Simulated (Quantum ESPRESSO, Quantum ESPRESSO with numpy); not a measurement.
# What limits the mobility in CaS (Oldhamite), part 2 of 2

Aim: how strongly do carriers in CaS (Oldhamite) couple to the lattice, and what mobility can be expected?

Quantum ESPRESSO 7.5; DFT PBE, scalar-relativistic, plane waves, GBRV ultrasoft pseudopotentials.

So far. Step 5 (Linear response at Γ): The ε∞ is isotropic, 5.03. Mean Born charge (rows field, columns displacement), before the sum rule: Ca1 2.36, S2 -2.37 e. Step 6 (dynmat.x): The highest mode in this list at Γ, 221.3 cm⁻¹, has its largest share on S (56 % of the kinetic energy). The infrared spectrum is led by the line at 221 cm⁻¹ (T_1u G_15 G_4- I).

The database entry behind the starting cell differs from later determinations by our own check (0.1 to 0.3 % short, probably kX units), so it need not match the best structure at ambient conditions.

### Step 8. Models fed with these numbers

The masses and dielectric data now enter closed formulas: Feynman's polaron for polar coupling, and, with the potentials and the stiffness, relaxation times for acoustic, polar and impurity scattering.

This step: DFT PBE, scalar-relativistic, plane waves, GBRV ultrasoft pseudopotentials (Quantum ESPRESSO with numpy post-processing).

This step gave:

```
electron hydrogenic level          : 40.5 meV, effective-mass donor or acceptor, conductivity mass and static constant
electron bohr radius               : 15 Å
hole hydrogenic level              : 83.6 meV, effective-mass donor or acceptor, conductivity mass and static constant
hole bohr radius                   : 7.24 Å
Fröhlich estimate of the gap shift : -140.9 meV, zero-point, weak-coupling estimate
Wannier exciton binding            : 153, 27.3 meV, with eps_inf and with eps_static
```

Parabolic valleys; elastic rates added, polar scattering with in-scattering (Rode's ladder). Electrons at 300 K, model:

| n = N_ionised (cm^-3) | mobility (cm²/Vs) | \|S\| (uV/K) | conductivity (S/cm) | power factor (uW/cm K²) |
| --- | --- | --- | --- | --- |
| 1.00e15 | 79.4 | 1053 | 0.0127 | 0.0141 |
| 1.00e16 | 78.9 | 855 | 0.126 | 0.0924 |
| 1.00e17 | 75.8 | 659 | 1.21 | 0.528 |
| 1.00e18 | 65.7 | 469 | 10.5 | 2.31 |
| 1.00e19 | 53 | 283 | 84.9 | 6.8 |
| 1.00e20 | 46.2 | 123 | 741 | 11.2 |

Parabolic valleys; elastic rates added, polar scattering with in-scattering (Rode's ladder). Holes at 300 K, model:

| n = N_ionised (cm^-3) | mobility (cm²/Vs) | \|S\| (uV/K) | conductivity (S/cm) | power factor (uW/cm K²) |
| --- | --- | --- | --- | --- |
| 1.00e15 | 30.3 | 1111 | 0.00485 | 0.00599 |
| 1.00e16 | 30.1 | 913 | 0.0483 | 0.0403 |
| 1.00e17 | 29.3 | 717 | 0.469 | 0.241 |
| 1.00e18 | 26.1 | 525 | 4.18 | 1.15 |
| 1.00e19 | 21.1 | 338 | 33.8 | 3.87 |
| 1.00e20 | 18.3 | 162 | 293 | 7.69 |

Isotropic Froehlich model, one effective LO mode; binding, v, w, mass and radius near 0 K, while the mobility takes v and w at 300 K. Polarons, by row:

| carrier | Froehlich alpha | alpha hw (meV) | Feynman binding energy (meV) | v | w | model mass v²/w² (band masses) | radius (Å) | Hellwarth mobility at 300 K (cm²/Vs) |
| --- | --- | --- | --- | --- | --- | --- | --- | --- |
| electron | 1.48 | 62.5 | 64 | 3.12 | 2.75 | 1.29 | 27.3 | 45.3 |
| hole | 1.86 | 78.4 | 80.8 | 3.18 | 2.69 | 1.39 | 19.3 | 16 |

300 K, model. The mobility by carriers; values in cm²/Vs:

| carriers (cm^-3) | electron, mobility | hole, mobility |
| --- | --- | --- |
| 1.0e15 | 79.4 | 30.3 |
| 1.0e16 | 78.9 | 30.1 |
| 1.0e17 | 75.8 | 29.3 |
| 1.0e18 | 65.7 | 26.1 |
| 1.0e19 | 53 | 21.1 |
| 1.0e20 | 46.2 | 18.3 |

Models at n = N_ionised = 1e16 cm^-3; no intervalley or optical deformation scattering. The electron mobility by temperature; values in cm²/Vs:

| temperature (K) | Hellwarth polaron | acoustic | polar optical | impurity | total |
| --- | --- | --- | --- | --- | --- |
| 100 | 575 | 6940 | 3410 | 13700 | 1640 |
| 150 | 154 | 3780 | 591 | 22100 | 466 |
| 200 | 82.7 | 2450 | 229 | 31300 | 201 |
| 300 | 45.3 | 1340 | 85.1 | 51700 | 78.9 |
| 400 | 33.6 | 868 | 52.4 | 74200 | 49 |
| 500 | 27.9 | 621 | 39.8 | 98500 | 37.1 |
| 700 | 22.2 | 375 | 29.5 | 1.5e5 | 26.9 |

Models at n = N_ionised = 1e16 cm^-3; no intervalley or optical deformation scattering. The hole mobility by temperature; values in cm²/Vs:

| temperature (K) | Hellwarth polaron | acoustic | polar optical | impurity | total |
| --- | --- | --- | --- | --- | --- |
| 100 | 203 | 2300 | 1310 | 7730 | 643 |
| 150 | 54.3 | 1250 | 228 | 12600 | 178 |
| 200 | 29.1 | 815 | 88.2 | 17900 | 76.8 |
| 300 | 16 | 443 | 32.8 | 29700 | 30.1 |
| 400 | 12 | 288 | 20.2 | 42800 | 18.7 |
| 500 | 10 | 206 | 15.3 | 56900 | 14.1 |
| 700 | 8.05 | 124 | 11.4 | 88000 | 10.2 |

Formulas: α = (e²/4πε₀ħ)(1/ε∞ − 1/ε₀)√(m/2ħω) with the density-of-states mass of one valley; Feynman's variational v and w at temperature (Ōsaka), with Hellwarth's mobility on the conductivity mass; acoustic rate ∝ D² kT g(E)/C; Brooks–Herring impurities; elastic rates added at each energy, and the polar term solved with its in-scattering on Rode's ladder of energies E ± ħω; hydrogenic level 13.6 eV · m/ε₀² on the conductivity mass. The relaxation-time rows were computed again from the same inputs, since a first pass had left out the in-scattering and read low.

The models took:

| Item | Value |
| --- | --- |
| masses from | DFT PBE, scalar-relativistic, plane waves, GBRV ultrasoft pseudopotentials  |
| coupling from | DFT PBE, scalar-relativistic, plane waves, GBRV ultrasoft pseudopotentials  |
| ε∞ | 5.026  |
| ε static | 11.89  |
| LO energy | 42.19 meV, effective (Hellwarth-Biaggio B) |
| longitudinal modulus | 115.7 GPa |
| potential reference | deepest semicore band  |
| electron DOS mass | 0.516 m_e, one valley and band |
| electron conductivity mass | 0.42 m_e |
| electron valleys or bands | 3  |
| electron deformation potential | 5.83 eV (0.5 at least) |
| hole DOS mass | 0.812 m_e, one valley and band |
| hole conductivity mass | 0.868 m_e |
| hole valleys or bands | 3  |
| hole deformation potential | 5.01 eV (0.5 at least) |

### Step 9. What came out

```yaml
electron_polaron: α = 1.48, binding 64 meV, Hellwarth mobility (polar modes) 45.3 cm²/Vs at 300 K
hole_polaron: α = 1.86, binding 80.8 meV, Hellwarth mobility (polar modes) 16 cm²/Vs at 300 K
electron_mobility_model_300_k_1e17_cm_minus3: 75.8 cm²/Vs
hole_mobility_model_300_k_1e17_cm_minus3: 29.3 cm²/Vs
electron_hydrogenic_level: 40.5 meV, effective-mass donor or acceptor, conductivity mass and static constant
electron_bohr_radius: 15 Å
hole_hydrogenic_level: 83.6 meV, effective-mass donor or acceptor, conductivity mass and static constant
hole_bohr_radius: 7.24 Å
froehlich_estimate_of_the_gap_shift: -140.9 meV, zero-point, weak-coupling estimate
wannier_exciton_binding: 153, 27.3 meV, with eps_inf and with eps_static
```

In words: The relaxation-time mobilities include in-scattering, computed again from the inputs after a first pass without it. Both carriers couple with intermediate strength, and form large polarons of raised mass. The continuum model cannot tell whether a carrier traps itself on a few atoms, as holes do in many halides and oxides. Two models stand side by side: the polaron model dresses the carrier and counts polar modes alone, while the relaxation-time model keeps the bare mass and adds acoustic and impurity scattering, so their mobilities need not agree. Hellwarth's formula also reads low where kT is well under the phonon energy, by about 3kT/2ħω. For electrons at 300 K and 1e16 cm⁻³ the polar optical scattering limits the model's mobility. For holes at 300 K and 1e16 cm⁻³ the polar optical scattering limits the model's mobility. These are closed-form models on parabolic, isotropic bands, good for trends. They leave out intervalley, optical deformation and piezoelectric scattering, so where polar coupling is weak the mobilities can be several times too high, for holes up to ten times. Semilocal functionals usually give gaps that are too small, and light masses that are too light along with them. Without spin–orbit coupling the valence top is threefold; the coupling would split off one band and change the heavy-hole masses.

Wall times in the study that this comes from, which may hold more runs than are used here (PBE, CaS, 2 atoms, cutoff 40 Ry), on shared hosts:

| program | run | k-mesh | hardware | runs | wall time |
| --- | --- | --- | --- | --- | --- |
| Quantum ESPRESSO's pw.x | SCF | 8×8×8 | 4 MPI ranks of Arm Neoverse V2 | 1 | 3.9 s |
| Quantum ESPRESSO's pw.x | bands at fixed density | – | 4 MPI ranks of Arm Neoverse V2 | 1 | 5.3 s |
| Quantum ESPRESSO's ph.x | phonons by linear response | 8×8×8 | 4 MPI ranks of Arm Neoverse V2 | 1 | 38 s |
| Quantum ESPRESSO's dynmat.x | zone-centre modes, IR and Raman | 8×8×8 | 1 thread of Arm Neoverse V2 | 2 | 0.47 s each |

Each time is that of one step. Some steps read the files of earlier runs, which need not all be listed here.

[Launcher and loader lines and one remark on files are left out of these logs.]

[Logs are printed without paths, hosts, clocks, repeated set-up lines and the standing remarks that a program may print on its own settings, such as how far it seeks lower states.]

[Hosts, paths, dates, database ids (printed as entryN), source tags and the programs' standing remarks are cut or masked in the printed files.]
